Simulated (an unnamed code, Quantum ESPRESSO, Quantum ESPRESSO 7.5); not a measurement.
## Nb(110) under a row of overlayers

Aim: how a monolayer of each of several elements shifts the work function of Nb(110).

Main program and level: Quantum ESPRESSO 7.5; plane-wave DFT, LDA, GBRV ultrasoft pseudopotentials (geometry by the unnamed code with PAW datasets; geometry under PBE).

**Measured values to reproduce.**

“Anisotropic work function of elemental crystals” (2019, arxiv:1902.07811) quotes from earlier work for Nb (clean (110) face): work function (clean (110) face) 4.63 eV.

Report form: the programs' logs are mostly left out.

## (1) The starting structure

The cell holds 5 atoms: 5 Nb. Its edges and angles: a = 2.858 Å, b = 2.858 Å, c = 25.334 Å, α = 90.0°, β = 90.0°, γ = 70.5°. It derives from Nb. Vacuum lies along c.

This is the clean slab. Each overlayer is one atom a surface cell, set on the long-bridge site and held there by symmetry.

## (2) Geometry from the unnamed code, clean face

The geometry comes first, from a plane-wave PAW code, so that the later runs on this slab share one structure.

The input, input.yaml:

```yaml
crystal:
  lattice:
    - [2.3334523779, -1.65, 0.0]
    - [2.3334523779, 1.65, 0.0]
    - [0.0, 0.0, 25.3338095117]
  atoms:
    - { symbol: Nb, position: [0.0, 0.0, 0.3157835381] }
    - { symbol: Nb, position: [0.5, 0.5, 0.407891769] }
    - { symbol: Nb, position: [0.0, 0.0, 0.5] }
    - { symbol: Nb, position: [0.5, 0.5, 0.592108231] }
    - { symbol: Nb, position: [0.0, 0.0, 0.6842164619] }
kpoints:
  mp_grid: { grid: [10, 10, 1] }
hamiltonian:
  xc: pbe
scf:
  occupations: { method: fermi_dirac, width: 0.1 }
  convergence: { dr2_threshold: 1.0e-08 }
efield:
  axis: 3
  dipole_correction: true
  ramp_position: 0.97
  ramp_width: 0.04
relax:
  f_tol: 0.01
  constraints: [{ sites: [0, 1, 2] }]
output:
  write_potential: true
  write_density: true
  volumetric_format: npy
```

Started as:

```sh
dft run input.yaml --threads 4 --pin off --max-ram 8192MiB --backend cpu --events-out ev --progress --plain --runs-dir out
```

Elapsed: 22 s, on 4 threads of Arm Neoverse V2, shared host; peak memory 0.55 GiB; 75 s of CPU time.

The steps of the relaxation:

| step | energy less that of the first step (eV) | largest force component (eV/Å) |
| --- | --- | --- |
| 1 | 0.0000 | 0.3923 |
| 2 | -0.0008 | 0.4542 |
| 3 | -0.0165 | 0.0132 |
| 4 | -0.0165 | 0.0052 |

The atoms that moved most (Å):

| atom | dx | dy | dz | length |
| --- | --- | --- | --- | --- |
| Nb5 | 0.000 | 0.000 | -0.058 | 0.058 |
| Nb4 | 0.000 | 0.000 | 0.034 | 0.034 |

The relaxation lowers the energy by 3 meV an atom. Held were the atoms numbered 1, 2 and 3; the forces quoted are those on the free ones.

Numbers from this step:

```
free energy                     : -22759.4968 eV
energy at zero smearing         : -22759.3735 eV
smearing term TS                : 0.2466 eV
Fermi energy                    : 5.947 eV
symmetry operations             : 4
work function of the upper face : 4.491 eV
work function of the lower face : 4.550 eV
dipole along the normal         : 0.002518 e·Å
```

## (3) Self-consistent run, clean face

Open boundaries by another road: assume_isolated = 'esm' with bc1, the slab centred on z = 0.

Level of this step: plane-wave DFT, LDA, GBRV ultrasoft pseudopotentials (Quantum ESPRESSO 7.5).

The input, clean.esm.in:

```
&control
  prefix = 'clean.esm'
  outdir = './out'
  pseudo_dir = './pseudo'
  calculation = 'scf'
  tprnfor = .true.
/
&system
  ibrav = 0
  nat = 5
  ntyp = 1
  ecutwfc = 40
  ecutrho = 200
  occupations = 'smearing'
  smearing = 'mv'
  degauss = 0.02
  assume_isolated = 'esm'
  esm_bc = 'bc1'
/
&electrons
  conv_thr = 1e-07
  mixing_beta = 0.4
  electron_maxstep = 120
  mixing_mode = 'local-TF'
/
ATOMIC_SPECIES
  Nb  92.9064  nb_lda_v1.uspp.F.UPF
CELL_PARAMETERS angstrom
  2.33345237790000 -1.65000000000000 0.00000000000000
  2.33345237790000 1.65000000000000 0.00000000000000
  0.00000000000000 0.00000000000000 25.33380951170000
ATOMIC_POSITIONS crystal
  Nb  0.000000000000 0.000000000000 -0.183065677750
  Nb  0.500000000000 0.500000000000 -0.090957446850
  Nb  0.000000000000 0.000000000000 0.001150784150
  Nb  0.500000000000 0.500000000000 0.094613620136
  Nb  0.000000000000 0.000000000000 0.183065677750
K_POINTS automatic
  10 10 1 0 0 0
```

Started as:

```sh
OMP_NUM_THREADS=1 mpirun -n 4 pw.x -nk 4 -in clean.esm.in > clean.esm.out
```

Numbers from this step:

| Quantity | Value |
| --- | --- |
| free energy | -8031.1019 eV |
| Fermi energy | -4.809 eV |
| vacuum line at the lower end of the cell, over the Fermi level | 4.841 eV |
| vacuum line at the upper end of the cell, over the Fermi level | 4.777 eV |

The potential energy, planar mean oscillates, so the rows of the table below give means over windows of 2.35 Å about each position, cut where the curve ends. Its maxima inside the range that stand out by 2 % of the span (Å: eV): -3.5: -0.881, -1.2: -0.902, 1.2: -0.669, 3.5: -1.60. Its minima: -4.7: -30.7, -2.4: -30.6, 0.0: -30.6, 2.4: -30.5, 4.7: -30.7.

Electrostatic potential energy of an electron; zero at the Fermi level. The potential energy, planar mean by z; means over each step:

| z (Å) | potential energy, planar mean (eV) |
| --- | --- |
| -11.49 | 4.84 |
| -9.14 | 4.84 |
| -6.79 | 3.60 |
| -4.45 | -13.6 |
| -2.10 | -13.5 |
| 0.25 | -13.4 |
| 2.60 | -13.6 |
| 4.95 | -13.1 |
| 7.30 | 4.37 |
| 9.65 | 4.77 |
| 12.00 | 4.78 |

The vacuum levels are read from the outermost 0.7 Å of the cell on either side.

The run needed 29 iterations to bring the estimated error under 1e-07 Ry; the largest force on any atom, held or free, is 0.82 eV/Å.

Inside the slab this potential holds the local part of the pseudopotentials, which can be repulsive at the nuclei; only its value in the vacuum has a meaning of its own.

## (4) Projected density of states, clean face

Projections on atomic orbitals tell which layers and orbitals hold the states near the zero of energy.

The input, clean.pdos.in:

```
&projwfc
  prefix = 'clean.esm'
  outdir = './out'
  filpdos = 'clean.pdos'
  Emin = -12.809
  Emax = -0.809
  DeltaE = 0.1
  ngauss = 0
  degauss = 0.01
/
```

Started as:

```sh
OMP_NUM_THREADS=1 mpirun -n 4 projwfc.x -in clean.pdos.in > clean.pdos.out
```

This step gave:

* spilling of the projection: 7.00e-4

Projected DOS an atom over height of the atomic layer and energy from the Fermi level. Columns are the atomic layers from the bottom up.

Ten even steps from '0' (0.00 states/eV) to '9' (2.02 states/eV), each cell a mean:
```
63336
62225
52325
86768
96769
85657
99898
55665
44444
68676
45564
24542
01111
00000
00000
00000
00000
00000
00000
00000
00000
00000
```
Columns: height of the atomic layer (Å) from -4.64 to 4.64; rows upwards: energy from the Fermi level (eV) from -8.00 to 1.50.

The atomic orbitals miss 0.1 % of the occupied states; for empty states the projections can miss much more.

## (5) Geometry from the unnamed code, Cl overlayer

Level of this step: plane-wave DFT, PBE, unnamed-code PAW (unnamed code).

System of this step: Nb(110), 5 layers, one monolayer of Cl on longbridge sites. The cell holds 6 atoms: 5 Nb and 1 Cl. Cell: a = 2.858 Å, b = 2.858 Å, c = 28.334 Å, α = 90.0°, β = 90.0°, γ = 70.5°. It derives from Nb. Vacuum lies along c.

input.yaml, the sections that differ from step 2:

```yaml
crystal:
  lattice:
    - [2.3334523779, -1.65, 0.0]
    - [2.3334523779, 1.65, 0.0]
    - [0.0, 0.0, 28.3338095117]
  atoms:
    - { symbol: Nb, position: [0.0, 0.0, 0.2929362533] }
    - { symbol: Nb, position: [0.5, 0.5, 0.375292012] }
    - { symbol: Nb, position: [0.0, 0.0, 0.4576477706] }
    - { symbol: Nb, position: [0.5, 0.5, 0.5400035293] }
    - { symbol: Nb, position: [0.0, 0.0, 0.6223592879] }
    - { symbol: Cl, position: [0.5, 0.5, 0.6959959938] }
# kpoints, hamiltonian, scf, efield, relax, output: as in step 2
```

Started as:

```sh
dft run input.yaml --threads 4 --pin off --max-ram 8192MiB --backend cpu --events-out ev --progress --plain --runs-dir out
```

Elapsed: 29 s, on 4 threads; peak memory 0.62 GiB; 1.8 min of CPU time.

The steps of the relaxation:

| step | energy less that of the first step (eV) | largest force component (eV/Å) |
| --- | --- | --- |
| 1 | 0.0000 | 1.4852 |
| 2 | -0.0214 | 1.8421 |
| 3 | -0.1309 | 0.3066 |
| 4 | -0.1415 | 0.0353 |
| 5 | -0.1416 | 0.0085 |

The atoms that moved most (Å):

| atom | dx | dy | dz | length |
| --- | --- | --- | --- | --- |
| Cl6 | 0.000 | 0.000 | -0.144 | 0.144 |
| Nb5 | 0.000 | 0.000 | 0.038 | 0.038 |
| Nb4 | 0.000 | 0.000 | -0.015 | 0.015 |

Final coordinates:

```xyz
6
Lattice="2.3335 -1.6500 0.0000 2.3335 1.6500 0.0000 0.0000 0.0000 28.3338" Properties=species:S:1:pos:R:3
Nb    0.0000    0.0000    8.3000
Nb    2.3335    0.0000   10.6335
Nb    0.0000    0.0000   12.9669
Nb    2.3335    0.0000   15.2856
Nb    0.0000    0.0000   17.6719
Cl    2.3335    0.0000   19.5760
```

The relaxation lowers the energy by 24 meV an atom. Held were the atoms numbered 1, 2 and 3; the forces quoted are those on the free ones.

This step gave:

- free energy: -23840.8738 eV
- energy at zero smearing: -23840.7627 eV
- smearing term TS: 0.2221 eV
- Fermi energy: 5.760 eV
- work function of the upper face: 4.638 eV
- work function of the lower face: 4.556 eV
- dipole along the normal: -0.003472 e·Å

## (6) SCF with pw.x, Cl overlayer

Level of this step: plane-wave DFT, LDA, GBRV ultrasoft pseudopotentials (Quantum ESPRESSO 7.5).

The input, Cl.esm.in:

```
&control
  prefix = 'Cl.esm'
  outdir = './out'
  pseudo_dir = './pseudo'
  calculation = 'scf'
  tprnfor = .true.
/
&system
  ibrav = 0
  nat = 6
  ntyp = 2
  ecutwfc = 40
  ecutrho = 200
  occupations = 'smearing'
  smearing = 'mv'
  degauss = 0.02
  assume_isolated = 'esm'
  esm_bc = 'bc1'
/
&electrons
  conv_thr = 1e-07
  mixing_beta = 0.4
  electron_maxstep = 120
  mixing_mode = 'local-TF'
/
ATOMIC_SPECIES
  Nb  92.9064  nb_lda_v1.uspp.F.UPF
  Cl  35.4500  cl_lda_v1.4.uspp.F.UPF
CELL_PARAMETERS angstrom
  2.33345237790000 -1.65000000000000 0.00000000000000
  2.33345237790000 1.65000000000000 0.00000000000000
  0.00000000000000 0.00000000000000 28.33380951170000
ATOMIC_POSITIONS crystal
  Nb  0.000000000000 0.000000000000 -0.198984860409
  Nb  0.500000000000 0.500000000000 -0.116629101709
  Nb  0.000000000000 0.000000000000 -0.034273343109
  Nb  0.500000000000 0.500000000000 0.047561642229
  Nb  0.000000000000 0.000000000000 0.131782717110
  Cl  0.500000000000 0.500000000000 0.198984860409
K_POINTS automatic
  10 10 1 0 0 0
```

Started as:

```sh
OMP_NUM_THREADS=1 mpirun -n 4 pw.x -nk 4 -in Cl.esm.in > Cl.esm.out
```

Hardware: 4 MPI ranks.

Read from the output:

* free energy: -8486.2623 eV
* Fermi energy: -4.886 eV
* vacuum line at the lower end of the cell, over the Fermi level: 4.834 eV
* vacuum line at the upper end of the cell, over the Fermi level: 4.937 eV

The potential energy, planar mean oscillates, so the rows of the table below give means over windows of 2.33 Å about each position, cut where the curve ends. Its maxima inside the range that stand out by 2 % of the span (Å: eV): -4.4: -0.853, -2.1: -0.952, 0.2: -0.992, 2.6: -0.387, 4.8: -3.35. Its minima: -5.6: -30.7, -3.3: -30.6, -0.9: -30.6, 1.4: -30.4, 3.7: -31.2, 5.6: -18.9.

Electrostatic potential energy of an electron; zero at the Fermi level. Table of potential energy, planar mean by z; means over each step:

z (Å), potential energy, planar mean (eV) and a bar from the least value:
```
   -12.95        4.8 ##############################
   -10.62        4.8 ##############################
    -8.29        4.4 #############################
    -5.96      -13.2 #
    -3.62      -13.5 #
    -1.29      -13.6 
     1.04      -13.5 #
     3.37      -13.9 
     5.70       -6.8 ###########
     8.02        4.8 ##############################
    10.36        4.9 ##############################
    12.69        4.9 ##############################
```

The covered face stands at 4.94 eV against 4.78 eV when clean.

Inside the slab this potential holds the local part of the pseudopotentials, which can be repulsive at the nuclei; only its value in the vacuum has a meaning of its own.

## (7) Projections on atomic orbitals, Cl overlayer

The input, Cl.pdos.in:

```
&projwfc
  prefix = 'Cl.esm'
  outdir = './out'
  filpdos = 'Cl.pdos'
  Emin = -12.886
  Emax = -0.886
  DeltaE = 0.1
  ngauss = 0
  degauss = 0.01
/
```

Started as:

```sh
OMP_NUM_THREADS=1 mpirun -n 4 projwfc.x -in Cl.pdos.in > Cl.pdos.out
```

Numbers from this step:

- spilling of the projection: 0.0012

Projected DOS an atom over height of the atomic layer and energy from the Fermi level. Columns are the atomic layers from the bottom up.

Ten even steps from '_' (0.00 states/eV) to '@' (2.27 states/eV), each cell a mean:
```
**::::::**__
++::..::==__
==::::::..__
##++**++--__
%%++**##++..
##++****++::
%%%%%%##++..
==++======..
--==--++--..
**##++##==::
--======::::
::====--::::
__________..
__________::
________..==
________--@@
________..++
________..==
__________--
__________==
__________..
____________
```
Columns: height of the atomic layer (Å) from -5.64 to 5.64 (not evenly spaced); rows upwards: energy from the Fermi level (eV) from -8.00 to 1.50.

The atomic orbitals miss 0.1 % of the occupied states; for empty states the projections can miss much more.

## (8) Relaxation with the unnamed code, Br overlayer

Level of this step: plane-wave DFT, PBE, unnamed-code PAW (unnamed code).

System of this step: Nb(110), 5 layers, one monolayer of Br on longbridge sites. The cell holds 6 atoms: 5 Nb and 1 Br. Cell: a = 2.858 Å, b = 2.858 Å, c = 28.334 Å, α = 90.0°, β = 90.0°, γ = 70.5°. It derives from Nb. Vacuum lies along c.

input.yaml, as its differences from the input of step 5:

```diff
@@ -11,3 +11,3 @@
     - { symbol: Nb, position: [0.0, 0.0, 0.6223592879] }
-    - { symbol: Cl, position: [0.5, 0.5, 0.6959959938] }
+    - { symbol: Br, position: [0.5, 0.5, 0.703940787] }
 kpoints:
```

Started as:

```sh
dft run input.yaml --threads 4 --pin off --max-ram 8192MiB --backend cpu --events-out ev --progress --plain --runs-dir out
```

Elapsed: 30 s, on 4 threads; peak memory 0.62 GiB.

Step by step:

| step | energy less that of the first step (eV) | largest force component (eV/Å) |
| --- | --- | --- |
| 1 | 0.0000 | 0.7778 |
| 2 | -0.0454 | 0.7515 |
| 3 | -0.0823 | 0.0976 |
| 4 | -0.0854 | 0.0115 |
| 5 | -0.0855 | 0.0040 |

Forces are held to the 4 operations that the run works with; a distortion that breaks them can't arise in this run.

The atoms that moved most (Å):

| atom | dx | dy | dz | length |
| --- | --- | --- | --- | --- |
| Br6 | 0.000 | 0.000 | -0.183 | 0.183 |
| Nb4 | 0.000 | 0.000 | -0.012 | 0.012 |
| Nb5 | 0.000 | 0.000 | 0.011 | 0.011 |

The relaxed structure:

```xyz
6
Lattice="2.3335 -1.6500 0.0000 2.3335 1.6500 0.0000 0.0000 0.0000 28.3338" Properties=species:S:1:pos:R:3
Nb    0.0000    0.0000    8.3000
Nb    2.3335    0.0000   10.6335
Nb    0.0000    0.0000   12.9669
Nb    2.3335    0.0000   15.2881
Nb    0.0000    0.0000   17.6449
Br    2.3335    0.0000   19.7628
```

The relaxation lowers the energy by 14 meV an atom. Held were the atoms numbered 1, 2 and 3; the forces quoted are those on the free ones.

Read from the output:

| Item | Value |
| --- | --- |
| free energy | -25543.4385 eV |
| energy at zero smearing | -25543.3212 eV |
| smearing term TS | 0.2345 eV |
| Fermi energy | 6.279 eV |
| work function of the upper face | 3.784 eV |
| work function of the lower face | 4.551 eV |
| dipole along the normal | 0.03262 e·Å |

## (9) SCF with pw.x, Br overlayer

Level of this step: plane-wave DFT, LDA, GBRV ultrasoft pseudopotentials (Quantum ESPRESSO 7.5).

The input, Br.esm.in:

```
&control
  prefix = 'Br.esm'
  outdir = './out'
  pseudo_dir = './pseudo'
  calculation = 'scf'
  tprnfor = .true.
/
&system
  ibrav = 0
  nat = 6
  ntyp = 2
  ecutwfc = 40
  ecutrho = 200
  occupations = 'smearing'
  smearing = 'mv'
  degauss = 0.02
  assume_isolated = 'esm'
  esm_bc = 'bc1'
/
&electrons
  conv_thr = 1e-07
  mixing_beta = 0.4
  electron_maxstep = 120
  mixing_mode = 'local-TF'
/
ATOMIC_SPECIES
  Nb  92.9064  nb_lda_v1.uspp.F.UPF
  Br  79.9040  br_lda_v1.4.uspp.F.UPF
CELL_PARAMETERS angstrom
  2.33345237790000 -1.65000000000000 0.00000000000000
  2.33345237790000 1.65000000000000 0.00000000000000
  0.00000000000000 0.00000000000000 28.33380951170000
ATOMIC_POSITIONS crystal
  Nb  0.000000000000 0.000000000000 -0.202281205250
  Nb  0.500000000000 0.500000000000 -0.119925446550
  Nb  0.000000000000 0.000000000000 -0.037569687950
  Nb  0.500000000000 0.500000000000 0.044354581992
  Nb  0.000000000000 0.000000000000 0.127533199452
  Br  0.500000000000 0.500000000000 0.202281205250
K_POINTS automatic
  10 10 1 0 0 0
```

Started as:

```sh
OMP_NUM_THREADS=1 mpirun -n 4 pw.x -nk 4 -in Br.esm.in > Br.esm.out
```

Read from the output:

* free energy: -8665.7585 eV
* Fermi energy: -4.447 eV
* vacuum line at the lower end of the cell, over the Fermi level: 4.820 eV
* vacuum line at the upper end of the cell, over the Fermi level: 4.075 eV

The potential energy, planar mean oscillates, so the rows of the table below give means over windows of 2.33 Å about each position, cut where the curve ends. Its maxima inside the range that stand out by 2 % of the span (Å: eV): -4.5: -0.834, -2.2: -0.915, 0.1: -0.932, 2.5: -0.665, 4.8: -2.75, 5.7: 8.51. Its minima: -5.7: -30.9, -3.4: -30.7, -1.1: -30.7, 1.3: -30.6, 3.6: -31.2, 5.1: -6.03, 6.3: -4.96.

Electrostatic potential energy of an electron; zero at the Fermi level. Potential energy, planar mean against z; means over each step:

| z (Å) | potential energy, planar mean (eV) |
| --- | --- |
| -12.95 | 4.82 |
| -10.62 | 4.82 |
| -8.29 | 4.31 |
| -5.96 | -13.4 |
| -3.62 | -13.5 |
| -1.29 | -13.6 |
| 1.04 | -13.5 |
| 3.37 | -14.1 |
| 5.70 | -0.494 |
| 8.02 | 3.82 |
| 10.36 | 4.07 |
| 12.69 | 4.07 |

The covered face stands at 4.07 eV against 4.78 eV when clean.

Inside the slab this potential holds the local part of the pseudopotentials, which can be repulsive at the nuclei; only its value in the vacuum has a meaning of its own.

## (10) Projections on atomic orbitals, Br overlayer

The input, Br.pdos.in:

```
&projwfc
  prefix = 'Br.esm'
  outdir = './out'
  filpdos = 'Br.pdos'
  Emin = -12.447
  Emax = -0.447
  DeltaE = 0.1
  ngauss = 0
  degauss = 0.01
/
```

Started as:

```sh
OMP_NUM_THREADS=1 mpirun -n 4 projwfc.x -in Br.pdos.in > Br.pdos.out
```

Read from the output:

| Property | Result |
| --- | --- |
| spilling of the projection | 0.0013 |

Projected DOS an atom over height of the atomic layer and energy from the Fermi level. Columns are the atomic layers from the bottom up.

Values in states/eV, 22 rows by 6 columns, each cell a mean:
```
1.27 0.53 0.52 0.52 1.40 0.25
1.09 0.54 0.52 0.63 1.18 0.26
1.26 0.78 0.89 0.62 0.69 0.26
1.91 1.54 1.60 1.61 1.21 0.62
1.83 1.08 1.33 1.38 1.09 0.45
1.66 1.31 1.56 1.47 1.08 0.41
1.92 2.09 1.89 1.63 1.22 0.37
0.73 0.77 0.92 0.99 0.98 0.43
1.09 1.22 0.86 1.22 1.02 0.42
1.36 1.63 1.43 1.57 1.27 0.49
0.67 1.10 1.11 0.92 0.97 0.46
0.43 0.69 0.76 0.62 0.36 0.36
0.13 0.17 0.16 0.14 0.17 0.41
0.12 0.15 0.14 0.14 0.21 0.59
0.04 0.07 0.08 0.08 0.50 1.28
0.05 0.08 0.09 0.07 0.47 1.42
0.01 0.01 0.01 0.02 0.24 0.94
0.00 0.00 0.00 0.02 0.18 0.76
0.00 0.00 0.00 0.02 0.18 0.80
0.00 0.00 0.00 0.01 0.14 0.66
0.00 0.00 0.00 0.00 0.13 0.81
0.00 0.00 0.00 0.00 0.06 0.34
```
Columns: height of the atomic layer (Å) from -5.73 to 5.73 (not evenly spaced); rows upwards: energy from the Fermi level (eV) from -8.00 to 1.30.

The atomic orbitals miss 0.1 % of the occupied states; for empty states the projections can miss much more.

## (11) Geometry from the unnamed code, I overlayer

Level of this step: plane-wave DFT, PBE, unnamed-code PAW (unnamed code).

System of this step: Nb(110), 5 layers, one monolayer of I on longbridge sites. The cell holds 6 atoms: 5 Nb and 1 I. Its edges and angles: a = 2.858 Å, b = 2.858 Å, c = 28.334 Å, α = 90.0°, β = 90.0°, γ = 70.5°. It derives from Nb. Vacuum lies along c.

input.yaml, as its differences from the input of step 8:

```diff
@@ -11,3 +11,3 @@
     - { symbol: Nb, position: [0.0, 0.0, 0.6223592879] }
-    - { symbol: Br, position: [0.5, 0.5, 0.703940787] }
+    - { symbol: I, position: [0.5, 0.5, 0.712052071] }
 kpoints:
```

Started as:

```sh
dft run input.yaml --threads 4 --pin off --max-ram 8192MiB --backend cpu --events-out ev --progress --plain --runs-dir out
```

Run time: 27 s. Hardware: 4 threads; peak memory 0.67 GiB; 1.7 min of CPU time.

The steps of the relaxation:

| step | energy less that of the first step (eV) | largest force component (eV/Å) |
| --- | --- | --- |
| 1 | 0.0000 | 0.2250 |
| 2 | -0.0019 | 0.2168 |
| 3 | -0.0066 | 0.0274 |
| 4 | -0.0069 | 0.0045 |

Forces are held to the 4 operations that the run works with; a distortion that breaks them can't arise in this run.

The atoms that moved most (Å):

| atom | dx | dy | dz | length |
| --- | --- | --- | --- | --- |
| Nb5 | 0.000 | 0.000 | -0.041 | 0.041 |
| Nb4 | 0.000 | 0.000 | 0.021 | 0.021 |
| I6 | 0.000 | 0.000 | 0.006 | 0.006 |

The relaxation lowers the energy by 1 meV an atom. Held were the atoms numbered 1, 2 and 3; the forces quoted are those on the free ones.

Numbers from this step:

```
free energy                     : -30271.4896 eV
energy at zero smearing         : -30271.3706 eV
smearing term TS                : 0.2381 eV
Fermi energy                    : 7.429 eV
work function of the upper face : 2.807 eV
work function of the lower face : 4.546 eV
dipole along the normal         : 0.07400 e·Å
```

(Continued in part 2 of 2.)

[Logs are printed without paths, hosts, clocks, repeated set-up lines and the standing remarks that a program may print on its own settings, such as how far it seeks lower states.]

[Hosts, paths, dates, database ids (printed as entryN), source tags and the programs' standing remarks are cut or masked in the printed files.]

[Maps of the electrostatic potential energy from the unnamed code leave out the sawtooth potential of an applied field or a dipole correction, so their vacuum need not be flat; planar profiles and work functions include it.]
